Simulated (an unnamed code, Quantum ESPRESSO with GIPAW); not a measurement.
# NaOH: NMR parameters from first principles

Aim: the magnetic shielding tensor of every site in NaOH and the field gradients at its nuclei.

Main program and level: Quantum ESPRESSO with GIPAW 8.0dev (patched build); DFT, PBEsol, plane-wave PAW (pslibrary 1.0.0 recipes), scalar-relativistic, GIPAW; a patched development version of the program.

**1. The starting structure**

The structure is trigonal, space group R3m (No. 160). The conventional cell has a = 3.811 Å, b = 3.811 Å, c = 7.622 Å, α = 90.00°, β = 90.00°, γ = 120.00°. Na has 3 H at 2.30 Å and 6 O at 2.38 to 2.74 Å nearest. Nearest to O lie 4 H at 0.98 to 2.70 Å and 6 Na at 2.38 to 2.74 Å. H has 1 O at 0.98 Å and 3 Na at 2.30 Å nearest. Farther neighbours and most contacts between anions are not listed.

The cell is a computed entry of the Materials Project; it need not be the form that is stable at ambient conditions.

This structure had its atoms relaxed beforehand (DFT, PBEsol, plane-wave PAW (pslibrary 1.0.0 recipes), Quantum ESPRESSO with GIPAW), starting from the database entry, since shieldings follow bond lengths closely.

**2. The SCF step**

GIPAW is a response on top of the ground state, so the wavefunctions come first. Their errors pass straight into the induced current, hence the tight threshold. No empty states are asked for: the response is solved without them. The mesh has a spacing of 0.30 Å⁻¹ at most. The PAW files were made with ld1.x from the pslibrary 1.0.0 recipes, with GIPAW reconstruction switched on.

File run_scf.py:

```python
from ase import Atoms
from ase.calculators.espresso import Espresso, EspressoProfile

atoms = Atoms(
    ['Na', 'O', 'H'],
    cell=[
        [1.90565338, 1.10022949, 2.54051233],
        [-1.90565338, 1.10022949, 2.54051233],
        [0.00000000, -2.20045899, 2.54051233],
    ],
    scaled_positions=[
        [0.02732982, 0.02732982, 0.02732982],
        [0.47892879, 0.47892879, 0.47892879],
        [0.60694639, 0.60694639, 0.60694639],
    ],
    pbc=True,
)
atoms.calc = Espresso(
    profile=EspressoProfile(command='mpirun -np 4 pw.x -nk 4', pseudo_dir='./'),
    pseudopotentials={
        'Na': 'Na.pbesol-spn-kjpaw_psl.1.0.0-gipaw.UPF',
        'O': 'O.pbesol-n-kjpaw_psl.1.0.0-gipaw.UPF',
        'H': 'H.pbesol-kjpaw_psl.1.0.0-gipaw.UPF',
    },
    input_data={
        'control': {'calculation': 'scf', 'prefix': 'x', 'outdir': './tmp/'},
        'system': {'ecutwfc': 75, 'ecutrho': 450, 'nbnd': 8},
        'electrons': {'conv_thr': 1.0e-10, 'mixing_beta': 0.7, 'electron_maxstep': 100},
    },
    kpts=(7, 7, 7),
    koffset=(0, 0, 0),
)
print('energy', atoms.get_potential_energy(), 'eV')
```

ASE writes espresso.pwi from it and starts pw.x, whose log goes to espresso.pwo.

File espresso.pwi:

```
&CONTROL
   calculation      = 'scf'
   outdir           = './tmp/'
   prefix           = 'x'
   pseudo_dir       = './'
/
&SYSTEM
   nbnd             = 8
   ecutwfc          = 75
   ecutrho          = 450
   ntyp             = 3
   nat              = 3
   ibrav            = 0
/
&ELECTRONS
   electron_maxstep = 100
   conv_thr         = 1e-10
   mixing_beta      = 0.7
/
&IONS
/
&CELL
/
&FCP
/
&RISM
/
ATOMIC_SPECIES
Na 22.98976928 Na.pbesol-spn-kjpaw_psl.1.0.0-gipaw.UPF
O 15.999 O.pbesol-n-kjpaw_psl.1.0.0-gipaw.UPF
H 1.008 H.pbesol-kjpaw_psl.1.0.0-gipaw.UPF

K_POINTS automatic
7 7 7  0 0 0

CELL_PARAMETERS angstrom
1.90565338000000 1.10022949000000 2.54051233000000
-1.90565338000000 1.10022949000000 2.54051233000000
0.00000000000000 -2.20045899000000 2.54051233000000

ATOMIC_POSITIONS angstrom
Na 0.0000000000 -0.0000000003 0.2082952341  
O -0.0000000000 -0.0000000048 3.6501734886  
H -0.0000000000 -0.0000000061 4.6258643623
```

Command:

```
$ python run_scf.py
```

What it wrote:

```text
Warning: card &CELL ignored
Warning: card &FCP ignored
Warning: card &RISM ignored

     using ibrav=0 with symmetry is DISCOURAGED, use correct ibrav instead

     bravais-lattice index     =            0
     lattice parameter (alat)  =       6.3513  a.u.
     unit-cell volume          =     215.6733 (a.u.)^3
     number of atoms/cell      =            3
     number of atomic types    =            3
     number of electrons       =        16.00
     number of Kohn-Sham states=            8
     kinetic-energy cutoff     =      75.0000  Ry
     charge density cutoff     =     450.0000  Ry
     scf convergence threshold =      1.0E-10
     mixing beta               =       0.7000
     number of iterations used =            8  plain     mixing
     Exchange-correlation= SLA-PW-PSX-PSC
                           (   1   4  10   8   0   0   0)
[...]
Na                9.00    22.98977     Na( 1.00)
     O                 6.00    15.99900     O ( 1.00)
     H                 1.00     1.00800     H ( 1.00)

      6 Sym. Ops. (no inversion) found
[...]
number of k points=    44
[...]
Dense  grid:    34875 G-vectors     FFT dimensions: (  45,  45,  45)

     Smooth grid:    18927 G-vectors     FFT dimensions: (  36,  36,  36)

     Initial potential from superposition of free atoms

     starting charge      15.9936, renormalised to      16.0000
     Starting wfcs are   10 randomized atomic wfcs

     Self-consistent Calculation

     iteration #  1     ecut=    75.00 Ry     beta= 0.70
     Davidson diagonalization with overlap
     ethr =  1.00E-02,  avg # of iterations =  2.0

     total energy              =    -150.59770552 Ry
     estimated scf accuracy    <       0.55192277 Ry

     iteration #  2     ecut=    75.00 Ry     beta= 0.70
     Davidson diagonalization with overlap
     ethr =  3.45E-03,  avg # of iterations =  5.4

     total energy              =    -150.81551881 Ry
     estimated scf accuracy    <       0.64514270 Ry

     iteration #  3     ecut=    75.00 Ry     beta= 0.70
     Davidson diagonalization with overlap
     ethr =  3.45E-03,  avg # of iterations =  2.0

     total energy              =    -150.74398061 Ry
     estimated scf accuracy    <       0.16265173 Ry

[...]
total energy              =    -150.91217129 Ry
[...]
iteration # 31     ecut=    75.00 Ry     beta= 0.70
     Davidson diagonalization with overlap
     ethr =  1.47E-12,  avg # of iterations =  4.8

     total energy              =    -150.91217129 Ry
     estimated scf accuracy    <          2.4E-10 Ry

     iteration # 32     ecut=    75.00 Ry     beta= 0.70
     Davidson diagonalization with overlap
     ethr =  1.47E-12,  avg # of iterations =  4.6

     End of self-consistent calculation
     [one-electron energies left out]

!    total energy              =    -150.91217129 Ry
     total all-electron energy =      -475.407549 Ry
     estimated scf accuracy    <          3.4E-11 Ry

     The total energy is the sum of the following terms:
     one-electron contribution =     -83.61298617 Ry
     hartree contribution      =      48.56274008 Ry
     xc contribution           =     -22.53850344 Ry
     ewald contribution        =     -69.89762783 Ry
     one-center paw contrib.   =     -23.42579393 Ry

     convergence has been achieved in  32 iterations
[...]
JOB DONE.
```

Wall time 16 s (4 MPI ranks of Arm Neoverse V1, shared host); peak memory 0.32 GiB.

It converged in 32 cycles to an estimated accuracy of 3e-11 Ry, on 44 irreducible k-points.

**3. GIPAW: job nmr**

A uniform field breaks periodicity, so gipaw.x applies it as a wave of small q and takes the limit. It solves for the first-order states, builds the induced current and gets the field at each nucleus by Biot–Savart; the PAW spheres add what the smooth waves miss near the nuclei. pawproj makes the reconstruction use the PAW data sets' own projectors.

File nmr.in:

```
&inputgipaw
  job = 'nmr'
  prefix = 'x'
  tmp_dir = './tmp/'
  restart_mode = 'from_scratch'
  verbosity = 'low'
  q_gipaw = 0.01
  spline_ps = .true.
  conv_threshold = 1.0d-11
  use_nmr_macroscopic_shape = .false.
  pawproj(1) = .true.
  pawproj(2) = .true.
  pawproj(3) = .true.
/
```

Command:

```
$ mpirun -np 4 gipaw.x -in nmr.in > nmr.out
```

What it wrote:

```text
[banner, memory and clock lines left out]
[a note of our patched build left out]

     Parallelizing q-star over 1 images

     IMPORTANT: XC functional enforced from input :
     Exchange-correlation= PBESOL
                           (   1   4  10   8   0   0   0)
     Any further DFT definition will be discarded
     Please, verify this is what you really want

[...]
projs nearly linearly dependent: l=0  n1,n2= 1, 2  s=  0.99970544
[...]
WARNING: some symmetry operations do not permute x, y and z, so the susceptibility and the shape term are
     wrong: all shieldings move alike (in wurtzite BN nosym gave 13 and 6 ppm more at 3 and 6 points an axis).
     Run pw.x with nosym, and raise the mesh until the susceptibility stays

     alpha_pv=     97.7668 eV

     spline_ps is .false., expect some extrapolation errors

     q-space interpolation up to    90.00 Rydberg

     GIPAW job: nmr
     NMR macroscopic correction: no
[...]
Computing the magnetic susceptibility     isolve=0    ethr=  0.1000E-10
     Starting from scratch
     k-point #    1 of    44      pool #  1    cpu time:       0.5
[...]
End of magnetic susceptibility calculation

     f-sum rule (1st term):
           -12.8267          0.0000         -0.0000
            -0.0000        -12.8267         -0.0000
            -0.0000         -0.0000        -12.8634

     f-sum rule (2nd term):
            -0.5654          0.0000         -0.0000
             0.0000         -0.5654         -0.0000
            -0.0000         -0.0000         -0.5287

     f-sum rule (should be   -13.3900):
           -13.3921          0.0000         -0.0000
            -0.0000        -13.3921         -0.0000
            -0.0000         -0.0000        -13.3921

[... susceptibilities left out ...]
     Contributions to the NMR chemical shifts: -------------------------------

     Macroscopic shape contribution in ppm:                    0.00
             0.0000          0.0000          0.0000
             0.0000          0.0000          0.0000
             0.0000          0.0000          0.0000

     Core contribution in ppm:

     Atom  1  Na  pos: (  0.000000 -0.000000  0.061974)  core sigma:         376.66
     Atom  2  O   pos: ( -0.000000 -0.000000  1.086043)  core sigma:         270.50
     Atom  3  H   pos: ( -0.000000 -0.000000  1.376342)  core sigma:           0.00

     Bare contribution in ppm:

     Atom  1  Na  pos: (  0.000000 -0.000000  0.061974)  bare sigma:         123.92
[...]
Atom  2  O   pos: ( -0.000000 -0.000000  1.086043)  bare sigma:          73.07
[...]
Atom  3  H   pos: ( -0.000000 -0.000000  1.376342)  bare sigma:          23.93
[...]
Diamagnetic contribution in ppm:

     Atom  1  Na  pos: (  0.000000 -0.000000  0.061974)  dia sigma:         108.06
[...]
Atom  2  O   pos: ( -0.000000 -0.000000  1.086043)  dia sigma:          17.43
[...]
Atom  3  H   pos: ( -0.000000 -0.000000  1.376342)  dia sigma:           1.06
[...]
Paramagnetic contribution in ppm:

     Atom  1  Na  pos: (  0.000000 -0.000000  0.061974)  para sigma:         576.59
[...]
Atom  2  O   pos: ( -0.000000 -0.000000  1.086043)  para sigma:         115.78
[...]
Atom  3  H   pos: ( -0.000000 -0.000000  1.376342)  para sigma:           0.00
[...]
Paramagnetic US occ-occ contribution in ppm:

     Atom  1  Na  pos: (  0.000000 -0.000000  0.061974)  para_oo sigma:          -2.07
[...]
Atom  2  O   pos: ( -0.000000 -0.000000  1.086043)  para_oo sigma:          -0.68
[...]
Atom  3  H   pos: ( -0.000000 -0.000000  1.376342)  para_oo sigma:           0.00
[...]
Paramagnetic US L_R Q_R contribution in ppm:

     Atom  1  Na  pos: (  0.000000 -0.000000  0.061974)  para_lq sigma:        -662.32
[...]
Atom  2  O   pos: ( -0.000000 -0.000000  1.086043)  para_lq sigma:        -217.57
[...]
Atom  3  H   pos: ( -0.000000 -0.000000  1.376342)  para_lq sigma:           0.00
[...]
Total NMR chemical shifts in ppm: ---------------------------------------
     (adopting the Simpson convention for anisotropy and asymmetry)-----------

     Atom  1  Na  pos: (  0.000000 -0.000000  0.061974)  Total sigma:         520.84
           527.6246          0.0000         -0.0000
            -0.0000        527.6246          0.0000
             0.0000          0.0000        507.2794

     Na      1    anisotropy:    -20.35    eta:    0.0000
[...]
Atom  2  O   pos: ( -0.000000 -0.000000  1.086043)  Total sigma:         258.52
           246.3351          0.0000          0.0000
            -0.0000        246.3351         -0.0000
             0.0000         -0.0000        282.8908

     O       2    anisotropy:     36.56    eta:    0.0000
[...]
Atom  3  H   pos: ( -0.000000 -0.000000  1.376342)  Total sigma:          24.99
            20.2067          0.0000         -0.0000
             0.0000         20.2067          0.0000
            -0.0000         -0.0000         34.5463

     H       3    anisotropy:     14.34    eta:    0.0000
[...]
```

Elapsed: 1.9 min, on 4 MPI ranks; peak memory 0.25 GiB.

The f-sum rule is met to 0.0021 of 13.4 (0.02 %). Converged shieldings require that this miss be small, but a small miss does not prove them. gipaw.x warns that with these symmetry operations the susceptibility and the shape term are unreliable; the other terms are not touched.

From the symmetric part of each tensor, with principal values σ11 ≤ σ22 ≤ σ33: σ_iso is their mean, the span is σ33 − σ11 and the skew 3(σ_iso − σ22)/span. (gipaw.x prints an anisotropy in another convention.)

| site | atom no. | atoms in cell | σ_iso (ppm) | span (ppm) | skew |
| --- | --- | --- | --- | --- | --- |
| Na | 1 | 1 | 520.8 | 20.3 | -1.00 |
| O | 2 | 1 | 258.5 | 36.6 | 1.00 |
| H | 3 | 1 | 24.99 | 14.34 | 1.00 |

The macroscopic shape term is switched off. For a spherical sample the valence susceptibility of this run would add about 7 ppm to every site, a rough estimate, since the susceptibility converges slowly and lacks part of the PAW terms, above all in hexagonal and trigonal cells. Differences within the crystal don't depend on it, but shieldings of different compounds can't be compared to better than a few ppm without it.

An axis of order three or more runs through Na, O and H, so two principal values coincide and the skew is ±1. In this run the largest span is that of O (site symmetry 3m), with principal values 246.3, 246.3 and 282.9 ppm. On O the most shielded direction lies along its short bond to H: a field along the bond can't mix the bonding orbital with those across it, so the paramagnetic term is smallest there. On H the most shielded direction lies along its short bond to O.

(Part 1 of 2 ends here.)

[Banner, clock, file and message-heading lines were taken out of the pw.x and gipaw.x logs.]

[Logs are printed without paths, hosts, clocks, repeated set-up lines and the standing remarks that a program may print on its own settings, such as how far it seeks lower states.]

[Hosts, paths, dates, database ids (printed as entryN), source tags and the programs' standing remarks are cut or masked in the printed files.]

[Where no reference line passes its bar on scatter, no shift is given, so a measured shift of this compound may stand uncompared.]
